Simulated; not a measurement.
## Charge state +1 of Mg_i (4-fold void) in MgS (F-43m)

One charge state (+1) of a self-interstitial in MgS (F-43m), run in a cell of 54 host atoms with 1 Mg put in.

Calculated with an electronic-structure code; plane-wave PAW DFT, r2SCAN; relaxation and single points of a defect supercell at fixed charge in a uniform background.

## 1. The structure

The cell holds 55 atoms: 28 Mg and 27 S. Cell: a = 12.014 Å, b = 12.014 Å, c = 12.014 Å, α = 60.0°, β = 60.0°, γ = 60.0°. It derives from MgS (space group F-43m). Nearest the centre at fractional (0.250, 0.250, 0.917): Mg55 at 0.00 Å, Mg25 at 2.45 Å, Mg7 at 2.45 Å, Mg19 at 2.45 Å, Mg29 at 2.45 Å, S8 at 2.83 Å, S20 at 2.83 Å, S30 at 2.83 Å. The cell carries charge +1.

Structure file:

```xyz
55
Lattice="0.0000 8.4952 8.4952 8.4952 0.0000 8.4952 8.4952 8.4952 0.0000" Properties=species:S:1:pos:R:3 pbc="T T T"
Mg    0.0000    0.0000    0.0000
S     1.4159    1.4159    1.4159
Mg    2.8317    2.8317    0.0000
S     4.2476    4.2476    1.4159
Mg    5.6634    5.6634    0.0000
S     7.0793    7.0793    1.4159
Mg    2.8317    0.0000    2.8317
S     4.2476    1.4159    4.2476
Mg    5.6634    2.8317    2.8317
S     7.0793    4.2476    4.2476
Mg    8.4952    5.6634    2.8317
S     9.9110    7.0793    4.2476
Mg    5.6634    0.0000    5.6634
S     7.0793    1.4159    7.0793
Mg    8.4952    2.8317    5.6634
S     9.9110    4.2476    7.0793
Mg   11.3269    5.6634    5.6634
S    12.7427    7.0793    7.0793
Mg    0.0000    2.8317    2.8317
S     1.4159    4.2476    4.2476
Mg    2.8317    5.6634    2.8317
S     4.2476    7.0793    4.2476
Mg    5.6634    8.4952    2.8317
S     7.0793    9.9110    4.2476
Mg    2.8317    2.8317    5.6634
S     4.2476    4.2476    7.0793
Mg    5.6634    5.6634    5.6634
S     7.0793    7.0793    7.0793
Mg    8.4952    8.4952    5.6634
S     9.9110    9.9110    7.0793
Mg    5.6634    2.8317    8.4952
S     7.0793    4.2476    9.9110
Mg    8.4952    5.6634    8.4952
S     9.9110    7.0793    9.9110
Mg   11.3269    8.4952    8.4952
S    12.7427    9.9110    9.9110
Mg    0.0000    5.6634    5.6634
S     1.4159    7.0793    7.0793
Mg    2.8317    8.4952    5.6634
S     4.2476    9.9110    7.0793
Mg    5.6634   11.3269    5.6634
S     7.0793   12.7427    7.0793
Mg    2.8317    5.6634    8.4952
S     4.2476    7.0793    9.9110
Mg    5.6634    8.4952    8.4952
S     7.0793    9.9110    9.9110
Mg    8.4952   11.3269    8.4952
S     9.9110   12.7427    9.9110
Mg    5.6634    5.6634   11.3269
S     7.0793    7.0793   12.7427
Mg    8.4952    8.4952   11.3269
S     9.9110    9.9110   12.7427
Mg   11.3269   11.3269   11.3269
S    12.7427   12.7427   12.7427
Mg    9.9110    9.9110    4.2476
```

Known beforehand: the electronic dielectric constant, 4.14, and the static one, 6.73, computed on the host (DFPT, PBEsol, on the r2SCAN cell), and a cell off the functional's own equilibrium shifts the ionic part.

The cell's shortest repeat is 12.0 Å.

Spin is on, and the cell's moment is fixed at 1 μB.

## 2. Relaxation, r2SCAN

Each atom starts 0.05 Å or so off its site in a random direction: a symmetric start keeps its symmetry, and would miss off-centre moves and Jahn–Teller distortions. Forces are taken at one point at (¼, ¼, ¼). The cell holds 1 electron fewer than the neutral one, with a uniform background that keeps it neutral on the whole. The electron count is odd, so at least one spin is unpaired; this run locks the moment at 1 μB.

The input, qp1_M1.relax/input.yaml:

```yaml
crystal:
  lattice:
    - [0.0, 2.83172021, 2.83172021]
    - [2.83172021, 0.0, 2.83172021]
    - [2.83172021, 2.83172021, 0.0]
  atoms:
    - { symbol: Mg, position: [0.0, 0.0, 0.0] }
    - { symbol: S, position: [0.25, 0.25, 0.25] }
  supercell: [3, 3, 3]
  defects: [{ interstitial: { symbol: Mg, position: [0.25, 0.25, 0.916667] } }]
total_charge: 1
basis:
  ecutwfc: 500
  xc_grid: 2
hamiltonian:
  xc: r2scan
  pseudopotentials: { kind: paw, paw: { folder: soft_1 } }
kpoints:
  mp_grid: { grid: [1, 1, 1], shift: [0.25, 0.25, 0.25] }
magnetization:
  spin_polarized: true
  initial_magnetization: 1
  spin_locking: { lock_magnetization: hard }
scf:
  occupations: { method: fixed }
  max_iter: 100
output:
  forces: true
  charged_corrections: { epsilon: 4.14, static_epsilon: 6.73 }
relax:
  f_tol: 0.02
  max_steps: 80
  random_displacement: { amplitude: 0.05, seed: 6065 }
checkpoint:
  write: "../qp1_M1.relax.run"
  compress: false
  write_wavefunctions: true
  write_every: 100000
```

Command:

```bash
$ dft run input.yaml --threads 4 --pin off --max-ram 15073MiB --backend cpu --events-out ev --progress --plain --runs-dir out
```

Numbers of over 12 decimals in the logs are rounded to 6 here.

The log of the run:

```text
[... repeated set-up lines and file paths are left out, and long positions are rounded to six places ...]
Warning: This run holds its total moment fixed (magnetization.spin_locking.lock_magnetization: hard) and mixes its density by anderson or broyden (scf.mixing.algorithm, typed or taken by auto). [...]
Engine: dft, aarch64-unknown-linux-gnu
Pseudopotentials: kind: paw
Pseudopotential: Mg, paw, valence charge 10, recommended cutoff 500 eV (meta_gga), soft_1/Mg.paw
Pseudopotential: S, paw, valence charge 6, recommended cutoff 500 eV (meta_gga), soft_1/S.paw
Functional definition: r2SCAN
  parameter k0 = 0.174
  parameter k1 = 0.065
  parameter a1 = 4.9479
  exchange = r2scan_x(k0 = k0, k1 = k1, a1 = a1)
  correlation = r2scan_c
Crystal: 55 atoms, lattice volume = 1226.153 Å³
Basis set: ecut = 500 eV, 30923 PW (Γ), exchange–correlation on 180×180×180 points (8 copies of the dense FFT grid, shifted against one another)
Bands: 276, of which v1, the nominal top of the filled ones, is band 221 counted from 1 (220 counted from 0)
Symmetry: 1 space group operations
k-points: 1
Non-local potential: Mg, projectors of the file, l = 0: 3, l = 1: 2, l = 2: 1
Non-local potential: S, projectors of the file, l = 0: 2, l = 1: 2, l = 2: 1
PAW form: soft (Blöchl's): semilocal exchange-correlation on the pseudo side does not see the compensation charge
PAW frozen core: Mg, regenerated for the run's functional (the file was generated under x = pbe(κ = 0.804, μ = 0.219515), c = pbe(β = 0.066725))
PAW frozen core: S, regenerated for the run's functional (the file was generated under x = pbe(κ = 0.804, μ = 0.219515), c = pbe(β = 0.066725))
PAW one-centre angular grid: Mg, 302 points (default); XC on 224 Gauss nodes
PAW one-centre angular grid: S, 302 points (default); XC on 160 Gauss nodes
Initial density: superposition of atomic densities (chi_scale 0.1, normalization cell, long waves kept (reshape's long-wave potential 0.16 eV rms))
Starting moments: Σ|m| = 1 μB on 55 of 55 sites
Initial wavefunctions: pseudopotential atomic-orbital guess
Functional: x = r2scan, c = r2scan; τ floored in thin density (d = 2e-4 eV/Å³)
SCF iter   1: F=—  HF=-78483.057106 eV  |F-HF|=—  |Δ(HF+E_count)|=         —  Δρ=2.28e-2 (↑2.09e-2 ↓2.28e-2)  dr2=2.09e1  dr2_τ=9.81e-2  dr2_m=4.69e-2  M=1.000 μB ∫|m|=1.031 μB  β_m=1.20  ethr=3.10e-3  ⟨swp⟩=6.0  Hψ=1608  notcnv=0  defer=102
preconditioner: auto → Resta (q_TF=auto, 2.301 Å⁻¹)  ε∞=3.1  [insulator: Δε(μ)=1.663 eV  Ē_g=10.720 eV  n_scr=258 (ndim 8)  ℏωp=15.6 eV  f_vac=0.000  ε∞_Penn≈3.1]
spin=Collinear: Resta preconditioning applied to the charge; magnetization (m = ρ↑ − ρ↓) channel mixes plain (no charge-response kernel on spin).
SCF iter   2: F=—  HF=-78482.921759 eV  |F-HF|=—  |Δ(HF+E_count)|=   1.35e-1  Δρ=1.53e-2 (↑1.53e-2 ↓1.50e-2)  dr2=1.07e1  dr2_τ=3.29e-2  dr2_m=1.92e-3  M=1.000 μB ∫|m|=1.134 μB  β_m=1.20  ethr=3.10e-3  ⟨swp⟩=2.5  Hψ=766  notcnv=0  defer=105  κ⁻¹=1.0e0(r=1)
SCF iter   3: F=—  HF=-78484.417926 eV  |F-HF|=—  |Δ(HF+E_count)|=    1.50e0  Δρ=4.06e-3 (↑4.06e-3 ↓3.88e-3)  dr2=7.68e-1  dr2_τ=5.17e-3  dr2_m=1.08e-2  M=1.000 μB ∫|m|=1.177 μB  β_m=1.20  ethr=2.42e-3  ⟨swp⟩=3.5  Hψ=862  notcnv=0  defer=105  κ⁻¹=2.3e-2(r=2)
SCF iter   4: F=—  HF=-78484.746868 eV  |F-HF|=—  |Δ(HF+E_count)|=   3.29e-1  Δρ=2.76e-3 (↑2.49e-3 ↓2.76e-3)  dr2=2.92e-1  dr2_τ=1.62e-3  dr2_m=1.84e-3  M=1.000 μB ∫|m|=1.137 μB  β_m=1.20  ethr=1.74e-4  ⟨swp⟩=3.0  Hψ=761  notcnv=0  defer=107  κ⁻¹=8.9e-3(r=3)
SCF iter   5: F=—  HF=-78484.793845 eV  |F-HF|=—  |Δ(HF+E_count)|=   4.70e-2  Δρ=8.04e-4 (↑8.04e-4 ↓7.18e-4)  dr2=2.56e-2  dr2_τ=1.84e-4  dr2_m=1.36e-3  M=1.000 μB ∫|m|=1.117 μB  β_m=1.20  ethr=6.61e-5  ⟨swp⟩=3.5  Hψ=904  notcnv=0  defer=107  κ⁻¹=2.6e-3(r=4)
SCF iter   6: F=—  HF=-78484.805684 eV  |F-HF|=—  |Δ(HF+E_count)|=   1.18e-2  Δρ=4.58e-4 (↑4.54e-4 ↓4.58e-4)  dr2=9.58e-3  dr2_τ=6.92e-5  dr2_m=1.33e-5  M=1.000 μB ∫|m|=1.124 μB  β_m=1.20  ethr=5.81e-6  ⟨swp⟩=3.5  Hψ=651  notcnv=0  defer=107  κ⁻¹=2.2e-4(r=5)
SCF iter   7: F=—  HF=-78484.812288 eV  |F-HF|=—  |Δ(HF+E_count)|=   6.60e-3  Δρ=2.11e-4 (↑2.11e-4 ↓1.96e-4)  dr2=1.53e-3  dr2_τ=1.38e-5  dr2_m=2.26e-5  M=1.000 μB ∫|m|=1.129 μB  β_m=1.20  ethr=2.17e-6  ⟨swp⟩=2.5  Hψ=998  notcnv=0  defer=107  κ⁻¹=7.1e-5(r=6)
SCF iter   8: F=—  HF=-78484.813788 eV  |F-HF|=—  |Δ(HF+E_count)|=   1.50e-3  Δρ=9.99e-5 (↑9.99e-5 ↓9.97e-5)  dr2=3.67e-4  dr2_τ=4.22e-6  dr2_m=1.21e-6  M=1.000 μB ∫|m|=1.126 μB  β_m=1.20  ethr=3.47e-7  ⟨swp⟩=2.0  Hψ=674  notcnv=0  defer=107  κ⁻¹=1.2e-5(r=7)
SCF iter   9: F=—  HF=-78484.814043 eV  |F-HF|=—  |Δ(HF+E_count)|=   2.56e-4  Δρ=3.34e-5 (↑3.26e-5 ↓3.34e-5)  dr2=4.47e-5  dr2_τ=3.16e-7  dr2_m=8.05e-7  M=1.000 μB ∫|m|=1.125 μB  β_m=1.20  ethr=8.32e-8  ⟨swp⟩=2.5  Hψ=872  notcnv=0  defer=107  κ⁻¹=2.8e-6(r=8)
SCF iter  10: F=—  HF=-78484.814079 eV  |F-HF|=—  |Δ(HF+E_count)|=   3.62e-5  Δρ=1.64e-5 (↑1.63e-5 ↓1.64e-5)  dr2=1.19e-5  dr2_τ=1.14e-7  dr2_m=7.74e-8  M=1.000 μB ∫|m|=1.126 μB  β_m=1.20  ethr=2.27e-9  ⟨swp⟩=4.5  Hψ=1717  notcnv=0  κ⁻¹=6.5e-7(r=8)
SCF iter  11: F=—  HF=-78484.814089 eV  |F-HF|=—  |Δ(HF+E_count)|=   9.21e-6  Δρ=8.93e-6 (↑8.93e-6 ↓8.87e-6)  dr2=2.93e-6  dr2_τ=2.84e-8  dr2_m=5.85e-8  M=1.000 μB ∫|m|=1.126 μB  β_m=1.20  ethr=2.27e-9  ⟨swp⟩=4.5  Hψ=1539  notcnv=0  κ⁻¹=4.7e-6(r=8)
SCF iter  12: F=-78484.814093 eV  HF=-78484.814092 eV  |F-HF|=7.29e-7  |Δ(HF+E_count)|=   3.54e-6  Δρ=4.57e-6 (↑4.44e-6 ↓4.57e-6)  dr2=9.36e-7  dr2_τ=7.13e-9  dr2_m=8.08e-9  M=1.000 μB ∫|m|=1.126 μB  ethr=6.64e-10  ⟨swp⟩=3.5  Hψ=1185  notcnv=0
SCF 1 converged in 12 iterations: F = -78484.814093 eV  dr2 = 9.36e-7
  greatest PAW one-centre occupation: 1.000 electrons in one spin orbital (limit 2), on the Mg atom at site 54 (counted from 0), in its partial waves of l = 0
relax step   1: F+E_penalty+E_count = -78484.81409296 eV  Δ(F+E_penalty+E_count) = +0.000e0 eV  max|allowed force component| = 1.875e0 eV/Å  Δτ_max = 0.0000 Å  (12 SCF iters, dr2 threshold 1.00e-5 eV, accepted)
[... the SCF cycles and remarks between the steps are left out from here to the last step ...]
relax step   2: F+E_penalty+E_count = -78486.43157196 eV  Δ(F+E_penalty+E_count) = -1.617e0 eV  max|allowed force component| = 7.347e-1 eV/Å  Δτ_max = 0.1993 Å  (8 SCF iters, dr2 threshold 1.00e-4 eV, accepted)
relax step   3: F+E_penalty+E_count = -78486.65837347 eV  Δ(F+E_penalty+E_count) = -2.268e-1 eV  max|allowed force component| = 2.604e-1 eV/Å  Δτ_max = 0.2000 Å  (9 SCF iters, dr2 threshold 3.37e-5 eV, accepted)
[...]
SCF iter   2: F=—  HF=-78486.734690 eV  |F-HF|=—  |Δ(HF+E_count)|=   1.87e-3  Δρ=1.67e-4 (↑1.67e-4 ↓1.62e-4)  dr2=7.09e-4  dr2_τ=1.16e-5  dr2_m=7.15e-7  M=1.000 μB ∫|m|=1.125 μB  β_m=1.20  ethr=3.12e-7  ⟨swp⟩=2.5  Hψ=1036  notcnv=0  defer=107  κ⁻¹=1.0e0(r=1)
SCF iter   3: F=—  HF=-78486.734891 eV  |F-HF|=—  |Δ(HF+E_count)|=   2.01e-4  Δρ=8.42e-5 (↑7.93e-5 ↓8.42e-5)  dr2=1.84e-4  dr2_τ=3.14e-6  dr2_m=4.04e-7  M=1.000 μB ∫|m|=1.125 μB  β_m=1.20  ethr=1.61e-7  ⟨swp⟩=2.0  Hψ=811  notcnv=0  defer=103  κ⁻¹=1.4e-1(r=2)
SCF iter   4: F=—  HF=-78486.735011 eV  |F-HF|=—  |Δ(HF+E_count)|=   1.21e-4  Δρ=2.03e-5 (↑1.70e-5 ↓2.03e-5)  dr2=2.14e-5  dr2_τ=8.41e-8  dr2_m=2.18e-7  M=1.000 μB ∫|m|=1.125 μB  β_m=1.20  ethr=4.17e-8  ⟨swp⟩=2.0  Hψ=893  notcnv=0  defer=102  κ⁻¹=4.1e-3(r=3)
SCF iter   5: F=—  HF=-78486.735572 eV  |F-HF|=—  |Δ(HF+E_count)|=   5.61e-4  Δρ=1.14e-5 (↑1.14e-5 ↓9.34e-6)  dr2=6.12e-6  dr2_τ=2.18e-8  dr2_m=1.02e-7  M=1.000 μB ∫|m|=1.125 μB  β_m=1.20  ethr=4.85e-9  ⟨swp⟩=2.5  Hψ=847  notcnv=0  defer=100  κ⁻¹=2.4e-3(r=4)
SCF iter   6: F=—  HF=-78486.735574 eV  |F-HF|=—  |Δ(HF+E_count)|=   2.12e-6  Δρ=5.26e-6 (↑3.77e-6 ↓5.26e-6)  dr2=1.09e-6  dr2_τ=5.45e-9  dr2_m=3.23e-8  M=1.000 μB ∫|m|=1.125 μB  β_m=1.20  ethr=1.39e-9  ⟨swp⟩=2.0  Hψ=778  notcnv=0  defer=100  κ⁻¹=5.7e-4(r=5)
SCF iter   7: F=—  HF=-78486.735575 eV  |F-HF|=—  |Δ(HF+E_count)|=   5.15e-7  Δρ=2.86e-6 (↑2.86e-6 ↓2.55e-6)  dr2=3.33e-7  dr2_τ=2.62e-9  dr2_m=3.36e-9  M=1.000 μB ∫|m|=1.125 μB  β_m=1.20  ethr=2.48e-10  ⟨swp⟩=2.5  Hψ=928  notcnv=0  defer=100  κ⁻¹=9.4e-5(r=6)
SCF iter   8: F=—  HF=-78486.735575 eV  |F-HF|=—  |Δ(HF+E_count)|=   1.62e-7  Δρ=1.21e-6 (↑1.16e-6 ↓1.21e-6)  dr2=7.14e-8  dr2_τ=4.93e-10  dr2_m=8.81e-10  M=1.000 μB ∫|m|=1.125 μB  β_m=1.20  ethr=2.27e-11  ⟨swp⟩=2.5  Hψ=1860  notcnv=0  κ⁻¹=2.8e-5(r=7)
SCF iter   9: F=-78486.735575 eV  HF=-78486.735575 eV  |F-HF|=9.75e-9  |Δ(HF+E_count)|=   3.67e-8  Δρ=5.87e-7 (↑5.04e-7 ↓5.87e-7)  dr2=9.12e-9  dr2_τ=7.45e-11  dr2_m=2.77e-10  M=1.000 μB ∫|m|=1.125 μB  ethr=1.62e-11  ⟨swp⟩=3.5  Hψ=1439  notcnv=0
SCF 9 converged in 9 iterations: F = -78486.735575 eV  dr2 = 9.12e-9
relax step   9: F+E_penalty+E_count = -78486.73557474 eV  Δ(F+E_penalty+E_count) = -6.295e-4 eV  max|allowed force component| = 1.788e-2 eV/Å  Δτ_max = 0.0118 Å  (9 SCF iters, accepted)
NSCF: frozen V_eff on 1 k-points
the band table was solved once a step of the walk had ended and its energy, with any forces and stress, was formed, with the checks that follow a solve (2625 applications of the Hamiltonian). They found nothing against the state; [...]
iter 1 solved again at ethr=2.06e-12 eV; its pass at ethr=3.10e-3 eV (dr2=9.10e-9 eV) is discarded
SCF iter   1: F=—  HF=-78486.735575 eV  |F-HF|=—  |Δ(HF+E_count)|=         —  Δρ=5.86e-7 (↑5.03e-7 ↓5.86e-7)  dr2=9.04e-9  dr2_τ=7.41e-11  dr2_m=2.77e-10  M=1.000 μB ∫|m|=1.125 μB  β_m=1.20  ethr=2.06e-12  ⟨swp⟩=2.0  Hψ=1971  notcnv=0
SCF iter   2: F=-78486.735575 eV  HF=-78486.735575 eV  |F-HF|=5.53e-9  |Δ(HF+E_count)|=   6.16e-9  Δρ=3.93e-7 (↑3.93e-7 ↓3.89e-7)  dr2=4.99e-9  dr2_τ=2.66e-11  dr2_m=1.82e-11  M=1.000 μB ∫|m|=1.125 μB  ethr=2.05e-12  ⟨swp⟩=3.5  Hψ=1088  notcnv=0
SCF 10 converged in 2 iterations: F = -78486.735575 eV  dr2 = 4.99e-9
NSCF: frozen V_eff on 1 k-points
the band table was solved once a step of the walk had ended and its energy, with any forces and stress, was formed, with the checks that follow a solve (1830 applications of the Hamiltonian). They found nothing against the state; [...]
SCF converged after 2 iterations
Stability not checked: this state was not tested for a lower state beside it, because the mixer in use, unlike msr1, does not test its closes by its own steps (another_mixer; see scf.mixing.algorithm and scf.lower_state_search)
Magnetization: 1.0000 μB (221.0000 up, 220.0000 down)
Absolute magnetization: 1.1211 μB (∫|ρ↑−ρ↓|, with the PAW one-centre terms)
Spin contamination: 0.0054 ħ² per cell (⟨S²⟩ above its minimum at these occupations)
Per-site moments (μB) at R_I (Å): [(0.000737271, 1.003454), (0.00433454, 1.014525), (0.00110358, 1.004385), [... 52 left out ...]
Free energy (F): -78486.735575 eV
Harris-Foulkes:  -78486.735575 eV  (|F-HF|=5.53e-9)
Internal energy: -78486.735575 eV  (E = F + TS)
E sigma→0 (E₀):  -78486.735575 eV
Fermi energy:    6.477381 (↑ 6.477381, ↓ 3.002971) eV
--- Per-component energies (eV) ---
  E_band       = -10780.050037
  E_kinetic    = 4840.366392
  E_local      = -55346.357988  (includes V_loc(G=0)·N_el)
  E_nonlocal   = 6386.405333
  E_hartree    = 19267.077545
  E_xc         = -2991.825778
  E_vxc        = -3445.150028  (∫ρ·V_xc dr)
  E_paw        = -25198.087536  (= ΣΔE_a)
  E_vpaw       = -1929.412216  (= ΣTr[D̂ρ^β])
  E_aug_tail   = -0.000576  (compensation charges beyond the density's cutoff)
  E_vtau       = 179.943753  (kinetic-family band-sum trace: ∫τ·v_τ [+ j·A + Jᵃ·Aᵃ] dr)
  E_ewald      = -25440.615440
  E_core_change = -3.697527  (= ΣΔE_core)
  E_smearing   = -0.000000  (= −TS)
  E_closure    = -0.000000  (closes the sum)
  E_deformation_potential = 10.642933  (in the stress; not in F)
  Σ components = -78486.735575   (vs F -78486.735575, Δ=0.00e0)
--- Forces (eV/Å), atoms counted from 1 ---
  atom   1  Mg    -0.00229610    -0.00404788     0.00287470
  atom   2  S     -0.00171535     0.00078654     0.00517962
  [... 4 atoms left out ...]
  atom   7  Mg    -0.00155911    -0.00008259     0.00165492
  atom   8  S      0.00470889    -0.00499659    -0.00613677
  [... 3 atoms left out ...]
  atom  12  S      0.00458639    -0.00025352    -0.00082117
  [... 6 atoms left out ...]
  atom  19  Mg    -0.00264534     0.00151514     0.00239214
  atom  20  S     -0.00298607     0.00510070    -0.00494163
  [... 4 atoms left out ...]
  atom  25  Mg    -0.00054984    -0.00019654    -0.01014485
  [... 3 atoms left out ...]
  atom  29  Mg    -0.00098904    -0.00201208    -0.00765658
  atom  30  S     -0.00142954    -0.00628815     0.01816070
  [... 24 atoms left out ...]
  atom  55  Mg     0.00529414     0.00027499     0.00836727
  max |Σ_I F_I| component: 1.55e-2 eV/Å
--- Charged-cell corrections in eV (Makov–Payne, q = +1.000 e, ε = 6.730) ---
  F (periodic)     = -78486.735575  (uncorrected; the corrections below are reported, never added to it)
  E_corr1          = +0.288690  (monopole, q²α_M/2εL)
  F Makov-Payne    = -78486.446885  (F + E_corr1; no measured alignment; for a localised charge, not one spread in a band: unchecked)
  no potential alignment in this run, which stands beside a crystal: run the host's input off dft write-host-input, and read the two finished runs by dft place-levels (neither reads a slab, a wire or a sheet, whose cell leaves a vacuum)
--- Band table (eV) ---
  k-point 0 ↑: bands = ["-74.0494", "-74.0473", "-73.7779", "-73.6613", [... 268 left out ...] "11.1754", "11.3152", "11.3187", "11.3594"]
  k-point 0 ↓: bands = ["-74.0497", "-74.0475", "-73.7238", "-73.6610", [... 268 left out ...] "11.2027", "11.3359", "11.3395", "11.4001"]
--- Relaxed structure (9 steps of the walk, 8 accepted, 0 SCFs on fresh bases) ---
  F+E_penalty+E_count = -78486.73557474 eV   max|allowed force component| = 1.788e-2 eV/Å
  atoms:
    - { symbol: Mg, position: [-0.001376, -0.000340, -0.004094] }
    - { symbol: S, position: [0.086010, 0.087083, 0.079298] }
    [... 4 atoms left out ...]
    - { symbol: Mg, position: [-0.042560, 0.351394, 0.010960] }
    - { symbol: S, position: [0.083565, 0.411586, 0.074850] }
    [... 3 atoms left out ...]
    - { symbol: S, position: [0.084689, 0.412281, 0.760835] }
    [... 6 atoms left out ...]
    - { symbol: Mg, position: [0.350209, -0.041675, 0.011093] }
    - { symbol: S, position: [0.410465, 0.084653, 0.074748] }
    [... 4 atoms left out ...]
    - { symbol: Mg, position: [0.345463, 0.346714, -0.020639] }
    [... 3 atoms left out ...]
    - { symbol: Mg, position: [0.345715, 0.346959, 0.659455] }
    - { symbol: S, position: [0.434958, 0.436115, 0.730026] }
    [... 24 atoms left out ...]
    - { symbol: Mg, position: [0.230948, 0.231656, 0.935050] }
```

Run time: 11 min. Hardware: 4 threads of Arm Neoverse V1, shared host; peak memory 5 GiB.

The steps of the relaxation:

```
step  energy less that of the first step (eV)  largest force component (eV/Å)
   1                                   0.0000                          1.8746
   2                                  -1.6175                          0.7347
   3                                  -1.8443                          0.2604
   4                                  -1.8463                          0.2575
   5                                  -1.8962                          0.0694
   6                                  -1.9174                          0.0378
   7                                  -1.8715                          0.5480
   8                                  -1.9209                          0.0237
   9                                  -1.9215                          0.0179
```

Relaxation step 7 was tried and not accepted.

The atoms that moved most (Å, from the sites as typed, ahead of the random displacement, the mean shift of all atoms taken out):

```
atom      dx      dy      dz  length
Mg19  -0.259   0.248  -0.212   0.416
 Mg7   0.247  -0.259  -0.209   0.414
 S30  -0.004  -0.004   0.320   0.320
Mg55   0.001   0.004  -0.319   0.319
 S32  -0.130   0.123  -0.211   0.277
 S44   0.122  -0.127  -0.212   0.276
Mg29   0.055   0.054   0.220   0.233
Mg25  -0.061  -0.062   0.216   0.233
```

The largest force component ends at 0.0179 eV/Å, within the tolerance of 0.02 eV/Å. The energy fell by 1.92 eV, counted from the randomly displaced start.

Neighbours of Mg55 at the end:

| atom | distance (Å) |
| --- | --- |
| S2 | 2.459 |
| Mg19 | 2.697 |
| Mg7 | 2.699 |
| S20 | 2.727 |
| Mg25 | 2.731 |
| S8 | 2.731 |
| S24 | 2.734 |
| S12 | 2.739 |
| Mg29 | 2.746 |

(Continued in part 2 of 2.)

[Logs are printed without paths, hosts, clocks, repeated set-up lines and the standing remarks that a program may print on its own settings, such as how far it seeks lower states.]

[Hosts, paths, dates, database ids (printed as entryN), source tags and the programs' standing remarks are cut or masked in the printed files.]

[A defect's name tells the site on which it was built; relaxed atoms can leave that site.]

[For some hosts the program warned that the k-mesh of the response run may be too coarse for force constants and the static dielectric constant; such warnings are not shown here.]
